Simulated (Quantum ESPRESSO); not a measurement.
# Angle-resolved view of the (001) face of hcp Ru (5-atom slab), part 4 of 4

How far below the vacuum do the levels of the (001) face of hcp Ru (5-atom slab) lie, and where along the normal do they sit?

From the literature, measured:
- Relaxation, delta d1, first interlayer relaxation from earlier SXRD study: -2.4 % (surface x-ray diffraction; Ru(0001) crystal, earlier work; Literature value cited from an earlier study; possible hydrogen adsorption effect debated). Quoted in “Determining the structure of Ru(0001) from low-energy electron diffraction of a single terrace”, 2006, arxiv:cond-mat/0601475.
- Core-level shift, Ru 3d5/2 SCLS, clean surface, first layer S1 against bulk, fit strategy (ii): -360 meV (high-resolution synchrotron XPS; clean single crystal in UHV, below 130 K; value depends slightly on fit strategy (-366 meV in strategy i)). “Surface Core Level Shifts of Clean and Oxygen Covered Ru(0001)”, 2001, arxiv:cond-mat/0102350.
- Core-level shift, Ru 3d5/2 first-layer atom S1 relative to bulk, clean surface: -371 meV (high-resolution XPS; clean single-crystal surface). “O- and H- induced surface core level shifts on Ru(0001): Prevalence of the additivity rule”, 2008, arxiv:0810.2977.

Quantum ESPRESSO 7.5; DFT, PBEsol, plane waves, ultrasoft GBRV pseudopotentials, scalar-relativistic.

So far, work function, upper face (eV): step 4 (planar potential and vacuum level) 5.08.

## Step 5: Bands by layer (continued)

A(k,E), top over k along the path and E. Zero: Fermi level.

Ten even steps from '0' (0.03 eV⁻¹) to '9' (3.33 eV⁻¹), each cell a mean:
```
543344312232323322336644455445
542113431124442123356444423555
123321343224342232364421332111
222344333344344324543100031222
000112343443234444432011123100
211001235433333444332244323322
223222344543334544432322222432
234543346543334577533211122242
876764445778987776554322112458
432245445789999743443223332334
344334553458886433211111112343
112344323442113432111111112211
333322345200000244432222234433
655444431000000012222222222356
444444442000000012222222213444
333344333200000133333333343333
112222222331013322223222223221
000000012223432222233333343100
000000000111211211111234310000
000000001012121010000000000000
000000000100110100000000000000
000000000010001000000000000000
```
Columns: k along the path (Å⁻¹) from 0 to 3.66; rows upwards: E (eV) from -7.7 to 1.29.

A(k,E), middle over k along the path and E. Zero: Fermi level.

Ten even steps from '0' (0.02 eV⁻¹) to '9' (2.55 eV⁻¹), each cell a mean:
```
853344111221112211223432345568
321012321124442112124333211223
012111222212221221154311111000
111222321121112112442100011111
000012242211111224511111112000
210001224334443244222355422222
333222233444444542222322333433
012333444443334543333221122110
122343335555555455543111112211
533333335898989864543222222235
455333454469996443212233222354
112344422452124533211111123321
333211246310000255543222234433
444332441000000012223333333344
865444421000000001111223212368
344566432100000122221111122443
334555422210001223332111114433
111100221222122211355433366311
000000021113332112212467631000
000000002101110021000011000000
000000000210000210000000000000
000000000021112100000000000000
```
Columns: k along the path (Å⁻¹) from 0 to 3.66; rows upwards: E (eV) from -7.7 to 1.29.

Peaks of A(k,E) at the labelled points: for each region the eleven nearest the zero at most, each over 6 % of that point's highest, and the highest may be left out; weight and spread sum the levels within three half widths or 0.3 eV, so near peaks share levels. Peaks of the spectral function, the first 40 of 78 rows:

| point | weight on | E (eV) | A (1/eV) | weight near the peak | rms spread of levels (eV) |
| --- | --- | --- | --- | --- | --- |
| K | total | -5.58 | 2.543 | 1 | 0 |
| K | total | -4.74 | 6.372 | 4 | 0.138 |
| K | total | -4.1 | 7.597 | 4 | 0.079 |
| K | total | -2.72 | 5.515 | 3 | 0.14 |
| K | total | -2.22 | 8.982 | 4 | 0.019 |
| K | total | -1.16 | 4.074 | 2 | 0.057 |
| K | total | -0.12 | 2.567 | 1 | 0 |
| K | total | 0.68 | 5.381 | 4 | 0.179 |
| K | total | 1.08 | 7.053 | 6 | 0.219 |
| K | top | -5.58 | 0.699 | 0.261 | 0 |
| K | top | -4.76 | 1.779 | 1.186 | 0.149 |
| K | top | -4.1 | 3.09 | 1.584 | 0.07 |
| K | top | -2.98 | 1.272 | 0.875 | 0.145 |
| K | top | -2.72 | 1.629 | 0.875 | 0.145 |
| K | top | -2.22 | 4.232 | 1.939 | 0.019 |
| K | top | -1.14 | 1.394 | 0.664 | 0.056 |
| K | top | -0.12 | 1.07 | 0.423 | 0 |
| K | top | 0.68 | 2.395 | 1.474 | 0.165 |
| K | top | 1.12 | 2.178 | 1.705 | 0.212 |
| K | middle | -5.58 | 1.146 | 0.478 | 0 |
| K | middle | -4.74 | 2.823 | 1.628 | 0.11 |
| K | middle | -3.98 | 1.559 | 0.833 | 0.099 |
| K | middle | -2.72 | 2.257 | 1.25 | 0.122 |
| K | middle | -1.2 | 1.356 | 0.672 | 0.051 |
| K | middle | -0.12 | 0.427 | 0.154 | 0 |
| K | middle | 1.06 | 2.745 | 1.626 | 0.115 |
| Γ | total | -6.92 | 2.434 | 1 | 0 |
| Γ | total | -6.32 | 2.809 | 2 | 0.192 |
| Γ | total | -5.9 | 4.294 | 3 | 0.204 |
| Γ | total | -2.96 | 10.38 | 8 | 0.173 |
| Γ | total | -2.62 | 10.46 | 11 | 0.272 |
| Γ | total | -2.3 | 8.815 | 9 | 0.253 |
| Γ | total | -2.04 | 6.805 | 5 | 0.144 |
| Γ | total | -1.08 | 5.404 | 3 | 0.115 |
| Γ | total | -0.28 | 4.822 | 2 | 0 |
| Γ | total | 0.6 | 5.468 | 3 | 0.104 |
| Γ | total | 1.14 | 4.758 | 2 | 0 |
| Γ | top | -6.92 | 1.05 | 0.448 | 0 |
| Γ | top | -6.3 | 0.81 | 1.12 | 0.177 |
| Γ | top | -5.9 | 1.841 | 1.12 | 0.177 |

States with weight above 0.08 nearest the zero at K of the zone, within the window kept, -7.8 to 1.3 eV (levels that the program groups as degenerate share a row):

| E (eV) | weight, total | weight, top | weight, middle |
| --- | --- | --- | --- |
| -2.20 | 2.00 | 1.00 | 0.00 |
| -1.21 | 1.00 | 0.26 | 0.48 |
| -1.10 | 1.00 | 0.41 | 0.19 |
| -0.12 | 1.00 | 0.42 | 0.15 |
| 0.66 | 1.00 | 0.48 | 0.04 |
| 0.68 | 1.00 | 0.48 | 0.03 |
| 1.00 | 1.00 | 0.34 | 0.31 |
| 1.05 | 1.00 | 0.16 | 0.67 |
| 1.16 | 1.00 | 0.34 | 0.32 |
| 1.23 | 1.00 | 0.37 | 0.26 |

States with weight above 0.08 nearest the zero at Γ of the zone, within the window kept, -7.8 to 1.3 eV (levels that the program groups as degenerate share a row):

| E (eV) | weight, total | weight, top | weight, middle |
| --- | --- | --- | --- |
| -2.56 | 1.00 | 0.40 | 0.21 |
| -2.32 | 2.00 | 0.96 | 0.08 |
| -2.22 | 1.00 | 0.46 | 0.07 |
| -2.00 | 2.00 | 0.67 | 0.65 |
| -1.32 | 1.00 | 0.34 | 0.32 |
| -1.07 | 2.00 | 0.62 | 0.76 |
| -0.29 | 2.00 | 0.87 | 0.27 |
| 0.40 | 1.00 | 0.46 | 0.07 |
| 0.62 | 2.00 | 0.66 | 0.69 |
| 1.15 | 2.00 | 0.88 | 0.23 |

States with weight above 0.08 nearest the zero at M of the zone, within the window kept, -7.8 to 1.3 eV (levels that the program groups as degenerate share a row):

| E (eV) | weight, total | weight, top | weight, middle |
| --- | --- | --- | --- |
| -3.01 | 1.00 | 0.28 | 0.45 |
| -2.58 | 1.00 | 0.41 | 0.19 |
| -2.29 | 1.00 | 0.44 | 0.12 |
| -1.52 | 1.00 | 0.30 | 0.40 |
| -0.96 | 1.00 | 0.33 | 0.35 |
| -0.90 | 1.00 | 0.40 | 0.21 |
| -0.87 | 1.00 | 0.30 | 0.40 |
| 0.59 | 1.00 | 0.43 | 0.14 |
| 0.68 | 1.00 | 0.37 | 0.26 |
| 0.92 | 1.00 | 0.40 | 0.20 |

## Step 6: Results

* work function: 5.08 eV
* states held at the top: 0.66 eV at K (48 % on each face); 0.68 eV at K (48 % on each face); -2.20 eV at K (50 % on each face); -2.24 eV at K (48 % on each face)

**Reading.** The Fermi level of the (001) face of hcp Ru (5-atom slab) lies 5.08 eV below the vacuum. 5 levels of weight over 0.3 between −3.0 and 1.3 eV at the labelled points keep to the outer layers (over 36 % in the top region, under 6 % in the middle), as surface states do (in so thin a slab a quantum-well level with a node in the middle can look the same); of these the nearest to the zero is at 0.66 eV (K), an empty state that only inverse or two-photon photoemission would see. No difference from the measured values is worked out, since they weren't matched one to one with these outputs. Small or evenly spaced maxima in the DOS and spectra can be ripples of the k-mesh or the slab's few quantum-well levels. The slab's own atoms span 8.4 Å, so bulk bands appear as a few quantum-well levels, and states of the two faces can mix.

Measured cost of this study's runs, whether or not they are used above (PBEsol, Ru, 5 atoms, cutoff 544.2 eV), on shared hosts:

| program | run | k-mesh | hardware | wall time |
| --- | --- | --- | --- | --- |
| Quantum ESPRESSO's pw.x | relaxation of atoms | 12×12×1 | 4 MPI ranks of Intel Xeon Platinum 8375C at 2.90GHz (Ice Lake) | 3.1 min |
| Quantum ESPRESSO's pw.x | SCF | 18×18×1 | 4 MPI ranks of Intel Xeon Platinum 8375C at 2.90GHz (Ice Lake) | 62 s |
| Quantum ESPRESSO's pp.x and average.x | post-processing | 18×18×1 | 1 thread of Intel Xeon Platinum 8375C at 2.90GHz (Ice Lake) | 2.6 s |
| Quantum ESPRESSO's pw.x | bands at fixed density | – | 4 MPI ranks of Intel Xeon Platinum 8375C at 2.90GHz (Ice Lake) | 26 s |

Each time is that of one step. Some steps read the files of earlier runs, which need not all be listed here.

[Logs are printed without paths, hosts, clocks, repeated set-up lines and the standing remarks that a program may print on its own settings, such as how far it seeks lower states.]

[Hosts, paths, dates, database ids (printed as entryN), source tags and the programs' standing remarks are cut or masked in the printed files.]

[Maps of the electrostatic potential energy from the unnamed code leave out the sawtooth potential of an applied field or a dipole correction, so their vacuum need not be flat; work functions include it.]
